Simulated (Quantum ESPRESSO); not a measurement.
## Core-hole calculation of the O K edge in LiTiO2 (I4_1/amd)

Aim: the near-edge shape at the O K edge of LiTiO2 (I4_1/amd), and what the core hole does to it.

Main program and level: Quantum ESPRESSO 7.5; X-ray absorption near-edge structure, plane-wave PAW PBEsol+U, one-electron final states by a Lanczos continued fraction.

This is a report of a sequence of runs, with most program output left out.

## (1) The starting structure

Symmetry: I4_1/amd, No. 141, tetragonal system. The conventional cell has a = 4.046 Å, b = 4.046 Å, c = 8.415 Å, α = 90.00°, β = 90.00°, γ = 90.00°. Ti has 6 O at 2.02 to 2.10 Å nearest. Nearest to O lie 3 Ti at 2.02 to 2.10 Å and 3 Li at 2.02 to 2.11 Å. Li has 6 O at 2.02 to 2.11 Å nearest. Farther neighbours and most contacts between anions are not listed.

Coordinates:

```cif
data_structure
_symmetry_space_group_name_H-M 'P 1'
_symmetry_Int_Tables_number 1
_cell_length_a 5.0882
_cell_length_b 5.0882
_cell_length_c 5.0882
_cell_angle_alpha 133.144
_cell_angle_beta 133.144
_cell_angle_gamma 68.427
_cell_volume 68.88
loop_
_atom_site_label
_atom_site_type_symbol
_atom_site_fract_x
_atom_site_fract_y
_atom_site_fract_z
_atom_site_occupancy
Ti1 Ti 0.75000 0.25000 0.50000 1
Ti2 Ti 0.00000 0.00000 0.00000 1
O3 O 0.75018 0.75018 0.00000 1
O4 O 0.99982 0.49982 0.50000 1
O5 O 0.50018 0.00018 0.50000 1
O6 O 0.24982 0.24982 0.00000 1
Li7 Li 0.25000 0.75000 0.50000 1
Li8 Li 0.50000 0.50000 0.00000 1
```

## (2) Ground state of the crystal

The ground state comes first: it tells whether the system has a gap, which decides how the excited electron is treated.

The PAW data sets are made with ld1.x, with reconstruction data.

Input file scf.in:

```
&control
   calculation='scf', prefix='x', pseudo_dir='../pp', outdir='tmp', tprnfor=.true.
/
&system
   ibrav=0, nat=8, ntyp=4, nbnd=33
   ecutwfc=52, ecutrho=560
   occupations='smearing', smearing='mv', degauss=0.015
/
&electrons
   conv_thr=8.0e-08, electron_maxstep=120
   mixing_beta=0.3, mixing_mode='local-TF'
/
ATOMIC_SPECIES
Ti 1.0 Ti.pbesol-spn-kjpaw.UPF
O3 1.0 O.pbesol-n-kjpaw.UPF
O 1.0 O.pbesol-n-kjpaw.UPF
Li 1.0 Li.pbesol-sl-kjpaw.UPF
CELL_PARAMETERS angstrom
  -2.02303721 2.02303721 4.20768177
  2.02303721 -2.02303721 4.20768177
  2.02303721 2.02303721 -4.20768177
ATOMIC_POSITIONS crystal
Ti   0.75000000 0.25000000 0.50000000
Ti   0.00000000 0.00000000 0.00000000
O3   0.75017852 0.75017852 0.00000000
O    0.99982148 0.49982148 0.50000000
O    0.50017852 0.00017852 0.50000000
O    0.24982148 0.24982148 0.00000000
Li   0.25000000 0.75000000 0.50000000
Li   0.50000000 0.50000000 0.00000000
K_POINTS automatic
9 9 9 0 0 0
HUBBARD (ortho-atomic)
U Ti-3d 2
```

Command:

```bash
> OMP_NUM_THREADS=1 mpirun --oversubscribe --bind-to none -np 4 pw.x -nk 4 -in scf.in > scf.out
```

Wall time 2.4 min (4 MPI ranks of Intel Xeon 6975P-C (Granite Rapids), shared host); peak memory 0.26 GiB; 9.6 min of CPU time.

Absorbing atoms carry a label of their own (element plus a letter or digit), as the spectrum program needs them as separate species.

The mesh shows no gap, so the system is treated as a metal and the core electron is put at the Fermi level (neutral cell).

## (3) Spectrum without a core hole, O atom 3

This cheap baseline ignores the attraction of the hole: it shows the absorber's empty states as they are in the ground state.

The absorber has 2 Ti at 2.02 Å, 2 Li at 2.02 Å, 1 Ti at 2.10 Å and 1 Li at 2.11 Å (distorted octahedral, site symmetry 2mm).

Input file xspectra.in:

```
&input_xspectra
   calculation='xanes_dipole', edge='K'
   prefix='x', outdir='tmp', xiabs=2, xe0=12.604
   xonly_plot=.false., x_save_file='xanes.sav'
   xniter=3000, xcheck_conv=20, xerror=0.005
   xcoordcrys=.false., xepsilon(1)=1, xepsilon(2)=0, xepsilon(3)=0
/
&plot
   xnepoint=413, xemin=-10, xemax=45, terminator=.true., cut_occ_states=.true.
   xgamma=0.4
/
&pseudos
   filecore='../O.wfc'
/
&cut_occ
   cut_desmooth=0.1, cut_stepl=0.05, cut_stepu=0.05, cut_ierror=1e-5
/
10 10 10 0 0 0
```

Command:

```bash
> OMP_NUM_THREADS=1 mpirun --oversubscribe --bind-to none -np 4 xspectra.x -nk 4 -in xspectra.in > xspectra.out
```

Run time: 11 min. Hardware: 4 MPI ranks; peak memory 0.19 GiB.

The O K spectrum, O atom 3, no core hole (energy from the energy zero of the input (xe0, at the border of filled and empty states); intensity scaled to a mean of 1 over the first 20 eV; the points at xe0, where the cut of filled states can leave a spike, are interpolated; polarised curves are means over the symmetry-equivalent atoms):

```tsv
E (eV)	isotropic	ε ⊥ c	ε ∥ c
-2.00	0.06	0.05	0.07
-1.25	0.09	0.08	0.11
-0.50	0.19	0.16	0.24
0.25	0.57	0.47	0.76
1.00	1.07	0.97	1.27
1.75	1.30	1.25	1.40
2.50	0.87	0.70	1.21
3.25	1.12	0.85	1.66
4.00	0.97	0.99	0.92
4.75	0.74	0.88	0.45
5.50	0.56	0.61	0.44
6.25	0.73	0.75	0.70
7.00	0.91	0.90	0.93
7.75	1.04	0.99	1.13
8.50	1.12	1.03	1.30
9.25	1.25	1.08	1.59
10.00	1.51	1.37	1.77
10.75	1.96	1.98	1.91
11.50	1.75	1.86	1.53
12.25	1.69	1.82	1.42
13.00	1.78	2.06	1.21
13.75	1.23	1.28	1.14
14.50	0.89	0.87	0.92
15.25	0.68	0.70	0.65
16.00	0.57	0.62	0.49
16.75	0.57	0.60	0.51
17.50	0.59	0.60	0.56
18.25	0.52	0.48	0.61
19.00	0.46	0.39	0.59
19.75	0.36	0.36	0.38
20.50	0.34	0.35	0.34
21.25	0.31	0.32	0.29
22.00	0.30	0.30	0.29
22.75	0.30	0.31	0.28
23.50	0.32	0.33	0.30
24.25	0.37	0.35	0.40
25.00	0.45	0.45	0.46
25.75	0.45	0.46	0.44
26.50	0.41	0.42	0.41
27.25	0.38	0.37	0.40
28.00	0.46	0.44	0.49
28.75	0.60	0.59	0.62
29.50	0.81	0.75	0.92
30.25	0.90	0.85	0.99
31.00	1.11	1.08	1.16
31.75	1.36	1.26	1.55
```

Main maxima below 24 eV (height): 1.5 eV (1.40), 3.3 eV (1.14), 11.0 eV (1.98) and 12.8 eV (1.82). A K edge sees empty p states; the first features are O p mixed into the empty d states of the Ti neighbours, and the broad ones above probably into the cations' higher empty bands.

## (4) Another broadening

The final state's lifetime shortens with energy, so measured features broaden above the edge; the saved Lanczos coefficients are redrawn with a width that grows.

Input file xspectra_plot.in:

```
&input_xspectra
   calculation='xanes_dipole', edge='K'
   prefix='x', outdir='tmp', xiabs=2, xe0=12.604
   xonly_plot=.true., x_save_file='xanes.sav'
   xniter=3000, xcheck_conv=20, xerror=0.005
   xcoordcrys=.false., xepsilon(1)=1, xepsilon(2)=0, xepsilon(3)=0
/
&plot
   xnepoint=413, xemin=-10, xemax=45, terminator=.true., cut_occ_states=.true.
   gamma_mode='variable', gamma_energy(1)=4, gamma_energy(2)=25, gamma_value(1)=0.3, gamma_value(2)=2.5
/
&pseudos
   filecore='../O.wfc'
/
&cut_occ
   cut_desmooth=0.1, cut_stepl=0.05, cut_stepu=0.05, cut_ierror=1e-5
/
10 10 10 0 0 0
```

Command:

```bash
> OMP_NUM_THREADS=1 xspectra.x -in xspectra_plot.in > xspectra_plot.out
```

It took 30 s on 1 MPI rank; peak memory 0.1 GiB.

With a Lorentzian half width 0.3 eV up to 4 eV, rising linearly to 2.5 eV at 25 eV, the maxima are 1.5 eV (1.59), 3.3 eV (1.22) and 11.0 eV (1.64).

## (5) Supercell without a hole, the energy reference

The photon energy needs a difference of total energies, so the cell and mesh of the coming hole run are first run without a hole.

Input file scf.in:

```
&control
   calculation='scf', prefix='x', pseudo_dir='../pp', outdir='tmp', tprnfor=.true.
/
&system
   ibrav=0, nat=16, ntyp=3, nbnd=66
   ecutwfc=52, ecutrho=560
   occupations='smearing', smearing='mv', degauss=0.015
/
&electrons
   conv_thr=1.6e-07, electron_maxstep=120
   mixing_beta=0.3, mixing_mode='local-TF'
/
ATOMIC_SPECIES
Ti 1.0 Ti.pbesol-spn-kjpaw.UPF
O 1.0 O.pbesol-n-kjpaw.UPF
Li 1.0 Li.pbesol-sl-kjpaw.UPF
CELL_PARAMETERS angstrom
  -2.02303721 2.02303721 4.20768177
  2.02303721 -2.02303721 4.20768177
  4.04607443 4.04607443 0.00000000
ATOMIC_POSITIONS crystal
Ti   0.50000000 0.00000000 0.25000000
Ti   0.00000000 0.50000000 0.75000000
Ti   0.00000000 0.00000000 0.00000000
Ti   0.50000000 0.50000000 0.50000000
O    0.75017852 0.75017852 0.00000000
O    0.25017852 0.25017852 0.50000000
O    0.74982148 0.24982148 0.25000000
O    0.24982148 0.74982148 0.75000000
O    0.25017852 0.75017852 0.25000000
O    0.75017852 0.25017852 0.75000000
O    0.24982148 0.24982148 0.00000000
O    0.74982148 0.74982148 0.50000000
Li   0.00000000 0.50000000 0.25000000
Li   0.50000000 0.00000000 0.75000000
Li   0.50000000 0.50000000 0.00000000
Li   0.00000000 0.00000000 0.50000000
K_POINTS automatic
5 5 5 0 0 0
HUBBARD (ortho-atomic)
U Ti-3d 2
```

Command:

```bash
> OMP_NUM_THREADS=1 mpirun --oversubscribe --bind-to none -np 4 pw.x -nk 4 -in scf.in > scf.out
```

The job ended after 1.7 min (4 MPI ranks; peak memory 0.42 GiB).

Reference energy: -109992.061 eV with the cores included.

## (6) The atom with a core hole

The frozen core must hold the hole, so the absorber gets a data set of its own.

Input file O.pbesol-n-kjpaw-1sch.ld1.in:

```
&input
   title='O', zed=8., rel=1, iswitch=3, dft='PBESOL',
   config='1s1 2s2 2p5'
/
&inputp
   file_pseudopw='O.pbesol-n-kjpaw-1sch.UPF', author='',
   lpaw=.true.,
   pseudotype=3,
   lloc=-1,
   rcloc=1.1,
   which_augfun='PSQ',
   rmatch_augfun_nc=.true.,
   nlcc=.true.,
   new_core_ps=.true.,
   rcore=0.7,
   tm=.true.,
   zval=7,
   lgipaw_reconstruction=.true., use_paw_as_gipaw=.true.
/
4
2S  1  0  2.00  0.00  1.00  1.30  0.0
2S  1  0  0.00  1.00  1.00  1.30  0.0
2P  2  1  5.00  0.00  0.90  1.35  0.0
2P  2  1  0.00  0.05  0.90  1.35  0.0
```

Command:

```bash
> ld1.x < O.pbesol-n-kjpaw-1sch.ld1.in > O.pbesol-n-kjpaw-1sch.ld1.out
```

Wall time 0.92 s (1 MPI rank); peak memory 0.11 GiB.

Removing the core electron and adding it to the valence shell costs the free atom 532.9 eV.

## (7) Supercell with XCH, O atom 3

The holes are 5.1 Å apart. The excited electron is kept in the cell, where it fills the lowest empty states and screens the hole.

scf.in, as its differences from that of step 5:

```diff
@@ -4,3 +4,3 @@
 &system
-   ibrav=0, nat=16, ntyp=3, nbnd=66
+   ibrav=0, nat=16, ntyp=4, nbnd=68
    ecutwfc=52, ecutrho=560
@@ -14,2 +14,3 @@
 Ti 1.0 Ti.pbesol-spn-kjpaw.UPF
+O0 1.0 O.pbesol-n-kjpaw-1sch.UPF
 O 1.0 O.pbesol-n-kjpaw.UPF
@@ -25,3 +26,3 @@
 Ti   0.50000000 0.50000000 0.50000000
-O    0.75017852 0.75017852 0.00000000
+O0   0.75017852 0.75017852 0.00000000
 O    0.25017852 0.25017852 0.50000000
```

Command:

```bash
> OMP_NUM_THREADS=1 mpirun --oversubscribe --bind-to none -np 4 pw.x -nk 4 -in scf.in > scf.out
```

Run time: 2.1 min. Hardware: 4 MPI ranks; peak memory 0.43 GiB; 8.5 min of CPU time.

Energy with the hole: -109454.752 eV, cores included.

## (8) Spectrum with XCH, O atom 3

The Lanczos recursion gives the spectrum without computing empty bands; each polarisation needs a run of its own on the full k mesh. xe0 is set between filled and empty states, and states below it are cut, here at the Fermi level, which holds the excited electron. The file of filecore holds the core orbital, taken from the hole-free data set.

xspectra.in, as its differences from that of step 3:

```diff
@@ -2,3 +2,3 @@
    calculation='xanes_dipole', edge='K'
-   prefix='x', outdir='tmp', xiabs=2, xe0=12.604
+   prefix='x', outdir='tmp', xiabs=2, xe0=13.0324
    xonly_plot=.false., x_save_file='xanes.sav'
@@ -17,2 +17,2 @@
 /
-10 10 10 0 0 0
+6 6 5 0 0 0
```

xspectra_1.in, as its differences from xspectra.in of step 8:

```diff
@@ -5,3 +5,3 @@
    xniter=3000, xcheck_conv=20, xerror=0.005
-   xcoordcrys=.false., xepsilon(1)=1, xepsilon(2)=0, xepsilon(3)=0
+   xcoordcrys=.false., xepsilon(1)=0, xepsilon(2)=1, xepsilon(3)=0
 /
```

xspectra_2.in, as its differences from xspectra_1.in of step 8:

```diff
@@ -5,3 +5,3 @@
    xniter=3000, xcheck_conv=20, xerror=0.005
-   xcoordcrys=.false., xepsilon(1)=0, xepsilon(2)=1, xepsilon(3)=0
+   xcoordcrys=.false., xepsilon(1)=0, xepsilon(2)=0, xepsilon(3)=1
 /
```

Command:

```bash
> OMP_NUM_THREADS=1 mpirun --oversubscribe --bind-to none -np 4 xspectra.x -nk 4 -in xspectra.in > xspectra.out
```

It took 5.6 min on 4 MPI ranks; peak memory 0.29 GiB.

The O K spectrum, O atom 3, excited-electron core hole (neutral cell) (energy from the energy zero of the input (xe0, at the border of filled and empty states); intensity scaled to a mean of 1 over the first 20 eV; the points at xe0, where the cut of filled states can leave a spike, are interpolated; polarised curves are means over the symmetry-equivalent atoms):

```tsv
E (eV)	isotropic	ε ⊥ c	ε ∥ c
-2.0	0.07	0.06	0.08
-1.5	0.09	0.08	0.11
-1.0	0.14	0.12	0.17
-0.5	0.24	0.20	0.32
0.0	0.61	0.49	0.84
0.5	1.03	0.84	1.41
1.0	1.16	1.06	1.36
1.5	1.07	1.01	1.18
2.0	0.83	0.76	0.96
2.5	1.05	0.91	1.32
3.0	1.08	0.99	1.27
3.5	1.03	1.09	0.90
4.0	1.03	1.19	0.72
4.5	0.93	1.08	0.63
5.0	0.78	0.81	0.70
5.5	0.95	0.95	0.96
6.0	1.17	1.16	1.20
6.5	1.28	1.22	1.41
7.0	1.44	1.36	1.61
7.5	1.65	1.57	1.81
8.0	1.67	1.57	1.88
8.5	1.74	1.49	2.24
9.0	1.87	1.87	1.88
9.5	2.05	2.38	1.38
10.0	1.96	2.16	1.56
10.5	1.54	1.67	1.30
11.0	1.30	1.43	1.04
11.5	1.25	1.36	1.03
12.0	1.28	1.46	0.94
12.5	1.09	1.19	0.88
13.0	0.87	0.87	0.86
13.5	0.70	0.67	0.77
14.0	0.60	0.56	0.69
14.5	0.53	0.52	0.56
15.0	0.45	0.46	0.43
15.5	0.44	0.46	0.40
16.0	0.50	0.51	0.47
16.5	0.49	0.49	0.49
17.0	0.53	0.51	0.56
17.5	0.51	0.47	0.61
18.0	0.48	0.41	0.61
18.5	0.43	0.38	0.53
19.0	0.37	0.35	0.42
19.5	0.35	0.35	0.35
20.0	0.34	0.36	0.31
20.5	0.33	0.34	0.30
21.0	0.33	0.34	0.32
21.5	0.33	0.34	0.30
22.0	0.34	0.35	0.31
22.5	0.37	0.38	0.36
23.0	0.41	0.42	0.39
23.5	0.43	0.41	0.45
24.0	0.52	0.49	0.59
24.5	0.61	0.59	0.66
25.0	0.60	0.59	0.60
25.5	0.61	0.59	0.65
26.0	0.57	0.55	0.61
26.5	0.56	0.54	0.59
27.0	0.63	0.59	0.70
27.5	0.77	0.73	0.85
28.0	0.95	0.91	1.05
28.5	1.17	1.11	1.30
29.0	1.37	1.31	1.49
29.5	1.42	1.35	1.56
30.0	1.52	1.50	1.55
30.5	1.61	1.61	1.60
31.0	1.63	1.56	1.78
31.5	1.49	1.44	1.59
32.0	1.19	1.16	1.24
```

Main maxima below 24 eV (height): 0.8 eV (1.16), 2.8 eV (1.11), 7.8 eV (1.71), 9.6 eV (2.07), 11.9 eV (1.29) and 17.1 eV (0.53). 

The total-energy difference is 537.31 eV. One term is added: -8.91 eV, since the hole is spin-paired here and a spin-polarised one costs that much less in the free atom (computed apart). The photon energy is then 528.40 eV. The functional leaves an error in such absolute values: in the free atom PBEsol prices this hole 2.1 eV below PBE (computed apart), and PBE is itself good to a few eV.

## (9) Another broadening

xspectra_plot.in, as its differences from that of step 4:

```diff
@@ -2,3 +2,3 @@
    calculation='xanes_dipole', edge='K'
-   prefix='x', outdir='tmp', xiabs=2, xe0=12.604
+   prefix='x', outdir='tmp', xiabs=2, xe0=13.0324
    xonly_plot=.true., x_save_file='xanes.sav'
@@ -17,2 +17,2 @@
 /
-10 10 10 0 0 0
+6 6 5 0 0 0
```

Command:

```bash
> OMP_NUM_THREADS=1 xspectra.x -in xspectra_plot.in > xspectra_plot.out
```

It took 7.9 s on 1 MPI rank; peak memory 0.04 GiB.

With a Lorentzian half width 0.3 eV up to 4 eV, rising linearly to 2.5 eV at 25 eV, the maxima are 0.8 eV (1.25), 2.7 eV (1.17), 3.9 eV (1.06) and 9.4 eV (1.74).

## (10) Spectrum with XCH, other settings, O atom 3

A test of how far the spectrum depends on this setting.

Changed against the first core-hole run: k mesh from sound to coarse.

xspectra.in, as its differences from that of step 8:

```diff
@@ -17,2 +17,2 @@
 /
-6 6 5 0 0 0
+3 3 2 0 0 0
```

Command:

```bash
> OMP_NUM_THREADS=1 mpirun --oversubscribe --bind-to none -np 4 xspectra.x -nk 4 -in xspectra.in > xspectra.out
```

Run time: 45 s. Hardware: 4 MPI ranks; peak memory 0.29 GiB; 2.9 min of CPU time.

These settings depart from the first run's and aren't meant as converged.

Against the first run the r.m.s. difference is 5 %. The highest intensity below 16 eV goes from 9.6 eV (2.07) to 9.8 eV (2.13).

```tsv
E (eV)	first run	this run
-2.0	0.07	0.07
-0.5	0.24	0.25
1.0	1.16	1.16
2.5	1.05	1.07
4.0	1.03	1.04
5.5	0.95	0.94
7.0	1.44	1.49
8.5	1.74	1.80
10.0	1.96	2.07
11.5	1.25	1.25
13.0	0.87	0.84
14.5	0.53	0.54
16.0	0.50	0.45
17.5	0.51	0.47
19.0	0.37	0.38
20.5	0.33	0.37
22.0	0.34	0.33
23.5	0.43	0.47
25.0	0.60	0.57
26.5	0.56	0.59
28.0	0.95	0.96
29.5	1.42	1.31
31.0	1.63	1.57
```

## (11) Spectrum with XCH, other settings, O atom 3

Another set-up is tried: k mesh from sound to 1×1×1.

xspectra.in, as its differences from that of step 10:

```diff
@@ -17,2 +17,2 @@
 /
-3 3 2 0 0 0
+1 1 1 0 0 0
```

Command:

```bash
> OMP_NUM_THREADS=1 mpirun --oversubscribe --bind-to none -np 4 xspectra.x -in xspectra.in > xspectra.out
```

Wall time 12 s (4 MPI ranks); peak memory 0.23 GiB; 43 s of CPU time.

The run finished. A setting was moved off its sound value on purpose, so it serves as a test and not as the result.

The fault put into the input: the spectrum is summed over the zone centre alone.

The scaled spectrum changes by 51 % r.m.s. The highest intensity below 16 eV goes from 9.6 eV (2.07) to 9.5 eV (4.03).

```tsv
E (eV)	first run	this run
-2.0	0.07	0.06
-0.5	0.24	0.17
1.0	1.16	1.68
2.5	1.05	0.51
4.0	1.03	0.78
5.5	0.95	0.59
7.0	1.44	1.21
8.5	1.74	2.45
10.0	1.96	2.64
11.5	1.25	1.48
13.0	0.87	0.74
14.5	0.53	0.29
16.0	0.50	0.57
17.5	0.51	0.21
19.0	0.37	0.50
20.5	0.33	0.16
22.0	0.34	0.32
23.5	0.43	0.91
25.0	0.60	1.44
26.5	0.56	0.68
28.0	0.95	0.49
29.5	1.42	0.39
31.0	1.63	0.71
```

[end of part 1 of 2]

[Logs are printed without paths, hosts, clocks, repeated set-up lines and the standing remarks that a program may print on its own settings, such as how far it seeks lower states.]

[Hosts, paths, dates, database ids (printed as entryN), source tags and the programs' standing remarks are cut or masked in the printed files.]

[Lists of maxima count a maximum above −3 eV only where it reaches 4 % of the highest in the window and stands out from its surroundings by 2 % of it (1.5 % where it reaches 55 %); shoulders and weaker maxima are passed over, and of the rest the first, up to two pre-edge ones and the few strongest are named.]
